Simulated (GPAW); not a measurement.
# ZnS (Wurtzite-2H): what the settings do to the optical spectrum

Aim: to see which settings the spectrum of ZnS (Wurtzite-2H) depends on, and what each costs. The cell comes from an older database entry, whose edges can differ from later determinations, mostly by under a per cent.

Method: DFT, PBE, plane-wave PAW (GPAW data sets), scalar-relativistic, RPA, optical limit, in GPAW 26.7.0.

The database entry behind the starting cell differs from later determinations by our own check (about 0.4 % short), so it need not match the best structure at ambient conditions.

## Step 1: Set-up

Symmetry: P6_3mc, No. 186, hexagonal system. Conventional cell: a = 3.811 Å, b = 3.811 Å, c = 6.234 Å, α = 90.00°, β = 90.00°, γ = 120.00°. Nearest to Zn lie 4 S at 2.31 to 2.40 Å. Nearest to S lie 4 Zn at 2.31 to 2.40 Å. Farther neighbours and most contacts between anions are not listed.

Coordinates:

```xyz
4
Lattice="3.8110 0.0000 0.0000 -1.9055 3.3004 0.0000 0.0000 0.0000 6.2340" Properties=species:S:1:pos:R:3 pbc="T T T"
Zn    1.9055    1.1001    3.1170
Zn    0.0000    2.2003    0.0000
S     1.9055    1.1001    5.5171
S     0.0000    2.2003    2.4001
```

## Step 2: Spectrum

With the density converged, the vertical transitions are summed over the zone.

The input, df.py:

```python
from gpaw.response.df import DielectricFunction

df = DielectricFunction('full.gpw', frequencies={'type': 'nonlinear', 'domega0': 0.03, 'omega2': 8},
                        ecut=50,
                        eta=0.15,
                        nbands=55,
                        eshift=0.4,
                        txt='df.txt')
for direction in ['x', 'z']:
    df.get_dielectric_function(xc='RPA', direction=direction, filename=f'df_{direction}.csv')
```

Launch:

```console
OMP_NUM_THREADS=1 python df.py
```

Numbers of over 12 decimals in the logs are rounded to 6 here.

Log:

```text
Using integrator: PointIntegrator
NonLinearFrequencyDescriptor(from 0.000 to 44.193 eV, 449 points)
Nonperiodic BCs:  [False False False]
Using integrator: PointIntegrator
NonLinearFrequencyDescriptor(from 0.000 to 44.193 eV, 449 points)
Nonperiodic BCs:  [False False False]

Calculating chi0 body with:
    Ground state adapter containing:
    Number of spins: 1
    Number of kpoints: 405
    Number of irreducible kpoints: 50
    Number of completely occupied states: 18
    Number of partially occupied states: 18

    Linear response parametrization:
    q_c: [0.0, 0.0, 0.0]
[...]
Calculating chi0 optical extensions with:
    Ground state adapter containing:
    Number of spins: 1
    Number of kpoints: 405
    Number of irreducible kpoints: 50
    Number of completely occupied states: 18
    Number of partially occupied states: 18

    Linear response parametrization:
    Number of frequency points: 449
    Planewave cutoff: 50.0
    Number of bands: 55
    Number of planewaves: 67
    Broadening (eta): 0.15
Integrating chi0 head and wings.

Symmetries of q_c:
    Direct symmetries (Uq -> q): 6
    Indirect symmetries (TUq -> q): 6
In total 12 allowed symmetries.

50 groups of equivalent kpoints. 87.654321% reduction.

Integral kind: spectral function wings
```

The job ended after 15 s (1 thread of Arm Neoverse V2, shared host; peak memory 0.34 GiB).

Read-outs, printed or worked out from the files:

- electronic dielectric constant ε∞, mean over x, y and z (by symmetry where fewer were run): 5.284
- main peak of Im epsilon, first axis: 6.107 eV

The Im ε has structure finer than the step of the table below, so its rows give means over 0.25 eV, whole bins alone (the curve runs from 0 to 14.0 eV). Peaks (eV: height): E ∥ x 6.125: 9.69, 7.210: 8.14; E ∥ z 3.426: 2.36, 5.466: 10.8, 5.918: 10.6, 7.097: 7.55.

Values under the direct gap are tails of Lorentzian lines. Table of Im ε by photon energy; means over each step:

```csv
photon energy (eV),E ∥ x,E ∥ z
0.25,0.00897,0.00937
0.50,0.0182,0.0191
0.75,0.0282,0.0295
1.00,0.0394,0.0413
1.25,0.0524,0.0552
1.50,0.0686,0.0727
1.75,0.0905,0.0968
2.00,0.125,0.136
2.25,0.201,0.225
2.50,0.483,0.566
2.75,0.652,0.723
3.00,0.494,0.583
3.25,1.06,1.42
3.50,1.51,1.83
3.75,1.18,0.973
4.00,2.33,1.56
4.25,2.95,2.36
4.50,2.72,2.85
4.75,3.80,4.56
5.00,5.80,5.18
5.25,6.39,8.35
5.50,6.89,10.1
5.75,8.00,8.75
6.00,9.08,9.70
6.25,8.73,6.25
6.50,6.29,5.71
6.75,5.82,6.01
7.00,7.21,6.90
7.25,8.06,7.29
7.50,7.38,6.82
7.75,6.16,5.87
8.00,5.91,5.10
8.25,5.06,4.81
8.50,4.53,4.50
8.75,3.95,4.25
9.00,4.12,4.42
9.25,4.22,3.82
9.50,3.87,3.49
9.75,3.64,3.42
10.00,3.28,3.08
10.25,2.76,2.65
10.50,2.83,2.61
10.75,2.83,2.68
11.00,2.73,2.69
11.25,2.80,2.37
11.50,2.38,1.98
11.75,1.88,1.86
12.00,1.68,2.18
12.25,1.69,1.91
12.50,1.68,1.62
12.75,1.58,1.45
13.00,1.30,1.05
13.25,1.23,0.912
13.50,1.21,1.09
13.75,1.19,1.29
```

## Step 3: Scissors of 0.8 eV

A scissors shift moves all empty bands up rigidly, as a cheap stand-in for the quasiparticle correction.

df.py: that of step 2 with these lines changed.

```diff
@@ -6,3 +6,3 @@
                         nbands=55,
-                        eshift=0.4,
+                        eshift=0.8,
                         txt='df.txt')
```

Launch:

```console
OMP_NUM_THREADS=1 python df.py
```

Log:

```text
Using integrator: PointIntegrator
NonLinearFrequencyDescriptor(from 0.000 to 44.193 eV, 449 points)
Nonperiodic BCs:  [False False False]
Using integrator: PointIntegrator
NonLinearFrequencyDescriptor(from 0.000 to 44.193 eV, 449 points)
Nonperiodic BCs:  [False False False]

Calculating chi0 body with:
    Ground state adapter containing:
    Number of spins: 1
    Number of kpoints: 405
    Number of irreducible kpoints: 50
    Number of completely occupied states: 18
    Number of partially occupied states: 18

    Linear response parametrization:
    q_c: [0.0, 0.0, 0.0]
[...]
Calculating chi0 optical extensions with:
    Ground state adapter containing:
    Number of spins: 1
    Number of kpoints: 405
    Number of irreducible kpoints: 50
    Number of completely occupied states: 18
    Number of partially occupied states: 18

    Linear response parametrization:
    Number of frequency points: 449
    Planewave cutoff: 50.0
    Number of bands: 55
    Number of planewaves: 67
    Broadening (eta): 0.15
Integrating chi0 head and wings.

Symmetries of q_c:
    Direct symmetries (Uq -> q): 6
    Indirect symmetries (TUq -> q): 6
In total 12 allowed symmetries.

50 groups of equivalent kpoints. 87.654321% reduction.

Integral kind: spectral function wings
```

The job ended after 16 s (1 thread; peak memory 0.34 GiB).

Numbers from this step:

- electronic dielectric constant ε∞, mean over x, y and z (by symmetry where fewer were run): 5.041
- main peak of Im epsilon, first axis: 6.504 eV

The Im ε, E ∥ x has structure finer than the step of the table below, so its rows give means over 0.5 eV, whole bins alone (the curve runs from 0 to 14.0 eV). Peaks (eV: height): base run 6.12: 9.69, 7.21: 8.14; scissors of 0.8 eV 6.49: 9.68, 7.61: 8.15.

The runs together, line E ∥ x. The Im ε, E ∥ x by photon energy; means over each step:

```csv
photon energy (eV),base run,scissors of 0.8 eV
0.5,0.0183,0.0145
1.0,0.0396,0.0307
1.5,0.0693,0.0514
2.0,0.130,0.0830
2.5,0.487,0.159
3.0,0.579,0.561
3.5,1.36,0.727
4.0,2.22,1.36
4.5,2.93,2.58
5.0,5.57,3.17
5.5,7.00,6.02
6.0,8.90,7.36
6.5,6.60,8.94
7.0,7.14,6.15
7.5,7.30,7.56
8.0,5.76,6.88
8.5,4.47,5.56
9.0,4.10,4.29
9.5,3.89,4.18
10.0,3.25,3.79
10.5,2.81,3.08
11.0,2.77,2.85
11.5,2.38,2.78
12.0,1.70,2.19
12.5,1.67,1.70
13.0,1.34,1.65
13.5,1.21,1.28
```

ε∞ goes from 5.28 to 5.04 and the main peak goes from 6.11 to 6.50 eV, at about the same cost.

## Step 4: Scissors of 1.2 eV

The gap is opened by hand; the transitions move up and the static response falls.

df.py: that of step 3 with these lines changed.

```diff
@@ -6,3 +6,3 @@
                         nbands=55,
-                        eshift=0.8,
+                        eshift=1.2,
                         txt='df.txt')
```

Launch:

```console
OMP_NUM_THREADS=1 python df.py
```

Log:

```text
Using integrator: PointIntegrator
NonLinearFrequencyDescriptor(from 0.000 to 44.193 eV, 449 points)
Nonperiodic BCs:  [False False False]
Using integrator: PointIntegrator
NonLinearFrequencyDescriptor(from 0.000 to 44.193 eV, 449 points)
Nonperiodic BCs:  [False False False]

Calculating chi0 body with:
    Ground state adapter containing:
    Number of spins: 1
    Number of kpoints: 405
    Number of irreducible kpoints: 50
    Number of completely occupied states: 18
    Number of partially occupied states: 18

    Linear response parametrization:
    q_c: [0.0, 0.0, 0.0]
[...]
Calculating chi0 optical extensions with:
    Ground state adapter containing:
    Number of spins: 1
    Number of kpoints: 405
    Number of irreducible kpoints: 50
    Number of completely occupied states: 18
    Number of partially occupied states: 18

    Linear response parametrization:
    Number of frequency points: 449
    Planewave cutoff: 50.0
    Number of bands: 55
    Number of planewaves: 67
    Broadening (eta): 0.15
Integrating chi0 head and wings.

Symmetries of q_c:
    Direct symmetries (Uq -> q): 6
    Indirect symmetries (TUq -> q): 6
In total 12 allowed symmetries.

50 groups of equivalent kpoints. 87.654321% reduction.

Integral kind: spectral function wings
```

The job ended after 16 s (1 thread; peak memory 0.34 GiB).

Numbers from this step:

| Property | Result |
| --- | --- |
| electronic dielectric constant ε∞, mean over x, y and z (by symmetry where fewer were run) | 4.828 |
| main peak of Im epsilon, first axis | 6.906 eV |

The Im ε, E ∥ x has structure finer than the step of the table below, so its rows give means over 0.5 eV, whole bins alone (the curve runs from 0 to 14.0 eV). Peaks (eV: height): base run 6.12: 9.69, 7.21: 8.14; scissors of 1.2 eV 6.93: 9.68, 8.03: 8.16.

The runs together, line E ∥ x. The Im ε, E ∥ x by photon energy; means over each step:

```csv
photon energy (eV),base run,scissors of 1.2 eV
0.5,0.0183,0.0118
1.0,0.0396,0.0246
1.5,0.0693,0.0402
2.0,0.130,0.0612
2.5,0.487,0.0961
3.0,0.579,0.202
3.5,1.36,0.596
4.0,2.22,0.981
4.5,2.93,1.37
5.0,5.57,2.78
5.5,7.00,3.63
6.0,8.90,6.32
6.5,6.60,7.75
7.0,7.14,8.72
7.5,7.30,5.99
8.0,5.76,7.82
8.5,4.47,6.51
9.0,4.10,5.33
9.5,3.89,4.16
10.0,3.25,4.21
10.5,2.81,3.70
11.0,2.77,2.93
11.5,2.38,2.85
12.0,1.70,2.77
12.5,1.67,2.01
13.0,1.34,1.70
13.5,1.21,1.60
```

ε∞ goes from 5.28 to 4.83 and the main peak goes from 6.11 to 6.91 eV, at about the same cost.

## Step 5: Scissors of 1.6 eV

df.py: that of step 4 with these lines changed.

```diff
@@ -6,3 +6,3 @@
                         nbands=55,
-                        eshift=1.2,
+                        eshift=1.6,
                         txt='df.txt')
```

Launch:

```console
OMP_NUM_THREADS=1 python df.py
```

Log:

```text
Using integrator: PointIntegrator
NonLinearFrequencyDescriptor(from 0.000 to 44.193 eV, 449 points)
Nonperiodic BCs:  [False False False]
Using integrator: PointIntegrator
NonLinearFrequencyDescriptor(from 0.000 to 44.193 eV, 449 points)
Nonperiodic BCs:  [False False False]

Calculating chi0 body with:
    Ground state adapter containing:
    Number of spins: 1
    Number of kpoints: 405
    Number of irreducible kpoints: 50
    Number of completely occupied states: 18
    Number of partially occupied states: 18

    Linear response parametrization:
    q_c: [0.0, 0.0, 0.0]
[...]
Calculating chi0 optical extensions with:
    Ground state adapter containing:
    Number of spins: 1
    Number of kpoints: 405
    Number of irreducible kpoints: 50
    Number of completely occupied states: 18
    Number of partially occupied states: 18

    Linear response parametrization:
    Number of frequency points: 449
    Planewave cutoff: 50.0
    Number of bands: 55
    Number of planewaves: 67
    Broadening (eta): 0.15
Integrating chi0 head and wings.

Symmetries of q_c:
    Direct symmetries (Uq -> q): 6
    Indirect symmetries (TUq -> q): 6
In total 12 allowed symmetries.

50 groups of equivalent kpoints. 87.654321% reduction.

Integral kind: spectral function wings
```

The job ended after 15 s (1 thread; peak memory 0.34 GiB).

This step gave:

| Property | Result |
| --- | --- |
| electronic dielectric constant ε∞, mean over x, y and z (by symmetry where fewer were run) | 4.638 |
| main peak of Im epsilon, first axis | 7.306 eV |

The runs together, line E ∥ x. Im ε, E ∥ x against photon energy; read off at these points:

```csv
photon energy (eV),base run,scissors of 1.6 eV
0.000,0,0
0.250,0.00895,0.00480
0.500,0.0182,0.00968
0.750,0.0282,0.0148
1.000,0.0393,0.0201
1.250,0.0523,0.0259
1.500,0.0684,0.0322
1.750,0.0901,0.0394
2.000,0.124,0.0476
2.250,0.194,0.0574
2.500,0.459,0.0695
2.750,0.663,0.0852
3.000,0.470,0.108
3.250,0.998,0.144
3.426,1.83,0.194
3.500,1.56,0.230
3.750,1.10,0.591
4.000,2.44,0.574
4.250,3.05,0.514
4.500,2.62,1.28
4.750,3.77,1.33
5.000,5.87,1.24
5.250,6.35,2.64
5.500,6.83,3.04
5.750,8.05,2.69
6.000,9.12,4.20
6.125,9.69,5.26
6.250,8.77,6.25
6.500,6.12,6.42
6.750,5.80,7.11
7.000,7.22,8.20
7.210,8.14,9.23
7.250,8.11,9.51
7.323,8.02,9.70
7.500,7.41,8.35
7.750,6.09,5.76
8.000,6.02,6.00
8.250,4.97,7.63
8.392,4.70,8.14
8.500,4.59,8.09
8.750,3.88,7.20
9.000,4.13,5.93
9.250,4.23,6.03
9.500,3.86,4.84
9.750,3.66,4.50
10.000,3.30,3.91
10.250,2.72,4.24
10.500,2.84,4.22
10.750,2.84,3.78
11.000,2.71,3.70
11.250,2.85,3.18
11.500,2.34,2.74
11.750,1.86,2.90
12.000,1.68,2.84
12.250,1.70,2.77
12.500,1.68,2.87
12.750,1.60,2.28
13.000,1.27,1.78
13.250,1.23,1.71
13.500,1.21,1.71
13.750,1.21,1.72
```

ε∞ goes from 5.28 to 4.64 and the main peak goes from 6.11 to 7.31 eV, at about the same cost.

## Step 6: Scissors of 2 eV

df.py: that of step 5 with these lines changed.

```diff
@@ -6,3 +6,3 @@
                         nbands=55,
-                        eshift=1.6,
+                        eshift=2.0,
                         txt='df.txt')
```

Launch:

```console
OMP_NUM_THREADS=1 python df.py
```

Log:

```text
Using integrator: PointIntegrator
NonLinearFrequencyDescriptor(from 0.000 to 44.193 eV, 449 points)
Nonperiodic BCs:  [False False False]
Using integrator: PointIntegrator
NonLinearFrequencyDescriptor(from 0.000 to 44.193 eV, 449 points)
Nonperiodic BCs:  [False False False]

Calculating chi0 body with:
    Ground state adapter containing:
    Number of spins: 1
    Number of kpoints: 405
    Number of irreducible kpoints: 50
    Number of completely occupied states: 18
    Number of partially occupied states: 18

    Linear response parametrization:
    q_c: [0.0, 0.0, 0.0]
[...]
Calculating chi0 optical extensions with:
    Ground state adapter containing:
    Number of spins: 1
    Number of kpoints: 405
    Number of irreducible kpoints: 50
    Number of completely occupied states: 18
    Number of partially occupied states: 18

    Linear response parametrization:
    Number of frequency points: 449
    Planewave cutoff: 50.0
    Number of bands: 55
    Number of planewaves: 67
    Broadening (eta): 0.15
Integrating chi0 head and wings.

Symmetries of q_c:
    Direct symmetries (Uq -> q): 6
    Indirect symmetries (TUq -> q): 6
In total 12 allowed symmetries.

50 groups of equivalent kpoints. 87.654321% reduction.

Integral kind: spectral function wings
```

Run time: 15 s. Hardware: 1 thread; peak memory 0.34 GiB.

This step gave:

- electronic dielectric constant ε∞, mean over x, y and z (by symmetry where fewer were run): 4.469
- main peak of Im epsilon, first axis: 7.706 eV

The Im ε, E ∥ x has structure finer than the step of the table below, so its rows give means over 0.5 eV, whole bins alone (the curve runs from 0 to 14.0 eV). Peaks (eV: height): base run 6.12: 9.69, 7.21: 8.14; scissors of 2 eV 7.73: 9.69, 8.83: 8.18.

The runs together, line E ∥ x. Im ε, E ∥ x against photon energy; means over each step:

```csv
photon energy (eV),base run,scissors of 2 eV
0.5,0.0183,0.00815
1.0,0.0396,0.0168
1.5,0.0693,0.0267
2.0,0.130,0.0388
2.5,0.487,0.0547
3.0,0.579,0.0787
3.5,1.36,0.126
4.0,2.22,0.384
4.5,2.93,0.576
5.0,5.57,1.32
5.5,7.00,1.86
6.0,8.90,2.86
6.5,6.60,4.99
7.0,7.14,6.72
7.5,7.30,8.66
8.0,5.76,7.34
8.5,4.47,6.67
9.0,4.10,7.68
9.5,3.89,6.03
10.0,3.25,4.76
10.5,2.81,4.09
11.0,2.77,4.06
11.5,2.38,3.47
12.0,1.70,2.84
12.5,1.67,2.82
13.0,1.34,2.60
13.5,1.21,1.79
```

ε∞ goes from 5.28 to 4.47 and the main peak goes from 6.11 to 7.71 eV, at about the same cost.

## Step 7: Runs side by side

Times are for 1 thread of Arm Neoverse V2, shared host. The series side by side:

```csv
no.,run,"electronic dielectric constant ε∞, mean over x, y and z (by symmetry where fewer were run)","main peak of Im epsilon, first axis (eV)",time,memory (GiB)
1,scissors,5.284,6.107,15 s,0.34
2,scissors of 0.8 eV,5.041,6.504,16 s,0.34
3,scissors of 1.2 eV,4.828,6.906,16 s,0.34
4,scissors of 1.6 eV,4.638,7.306,15 s,0.34
5,scissors of 2 eV,4.469,7.706,15 s,0.34
```

## Step 8: Summary of results

```
electronic dielectric constant ε∞, mean over x, y and z (by symmetry where fewer were run) (RPA) : 5.28
main peak of Im epsilon, first axis                                                              : 6.11 eV
```

ε∞ moves most in “scissors of 2 eV” (-15 %), “scissors of 1.6 eV” (-12 %) and “scissors of 1.2 eV” (-9 %). Local fields change the static value along x from 5.88 to 5.27 (-10 %). Across the runs of step 7 the electronic dielectric constant ε∞, mean over x, y and z (by symmetry where fewer were run) runs from 4.47 (scissors of 2 eV) to 5.28 (scissors). Excitons and phonon-assisted transitions are missing. The sum runs over mesh points, so small or evenly spaced maxima can still be ripples of the mesh. In this version of GPAW the matrix elements of the optical limit are incomplete, which can lower ε − 1 by up to a tenth where first-row anions or d states rule, and shift it by more in d metals.

[Machine, clock and banner lines and Python warnings are left out of the logs.]

[Logs are printed without paths, hosts, clocks, repeated set-up lines and the standing remarks that a program may print on its own settings, such as how far it seeks lower states.]

[Hosts, paths, dates, database ids (printed as entryN), source tags and the programs' standing remarks are cut or masked in the printed files.]
